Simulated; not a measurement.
# Calculated records

```
! title: Heat carried by phonons in BN (F-43m)
! method: DFT LDA, scalar-relativistic, plane waves, PAW
! program: unnamed code
! settings of one run: cutoff 420 eV, 8×8×8 k-mesh, fixed occupations, third order supercell 4×4×4, pair cutoff 4.518 Å, distances inside cutoff 6, atoms in the supercell 128, q-mesh of the transport sums 29×29×29, isotopes natural, dipole term asked on, 4×4×4 supercell
! cost: 5 runs, 1.8 min in all on 1 × NVIDIA GB200 with 18 threads of Arm Neoverse V2, shared host (the runs of this entry)
! notes: The program’s warnings: phonon interpolation lacks quadrupole term and rigid motions undeclared. A measured thermal conductivity near room temperature is 760 W/m/K (arXiv:1611.05714); the calculated 809 W/m/K differs by +6 %. Part of this agreement may be a cancellation, since four-phonon scattering and the shift of frequencies with temperature are both left out, and a relaxation-time value usually lies below the full solution. The conductivities include the coherence part between close branches; the shares for grains, isotopes, branches and paths are of the relaxation-time populations alone. [rest of the remark cut]
! highest frequency: 1298 cm⁻¹
! Debye temperature from the second moment: 1666 K
! κ at 300 K (relaxation time): 808.7 W/m/K
! mean free path at half of κ: 319 nm
! share of κ above the three lowest branches: 0.002
CELL_PARAMETERS angstrom
0.00000 1.79027 1.79027
1.79027 0.00000 1.79027
1.79027 1.79027 0.00000
ATOMIC_POSITIONS crystal
B 0.00000 0.00000 0.00000
N 0.75000 0.75000 0.75000
```

[Logs are printed without paths, hosts, clocks, repeated set-up lines and the standing remarks that a program may print on its own settings, such as how far it seeks lower states.]

[Hosts, paths, dates, database ids (printed as entryN), source tags and the programs' standing remarks are cut or masked in the printed files.]

[A step with changed settings may run another functional than the one named; its input shows which.]

[Pressures of single members of a volume series are the stress at the run's cutoff; with an incomplete basis they can lie off −dE/dV of the same runs, and they are not shown converged.]
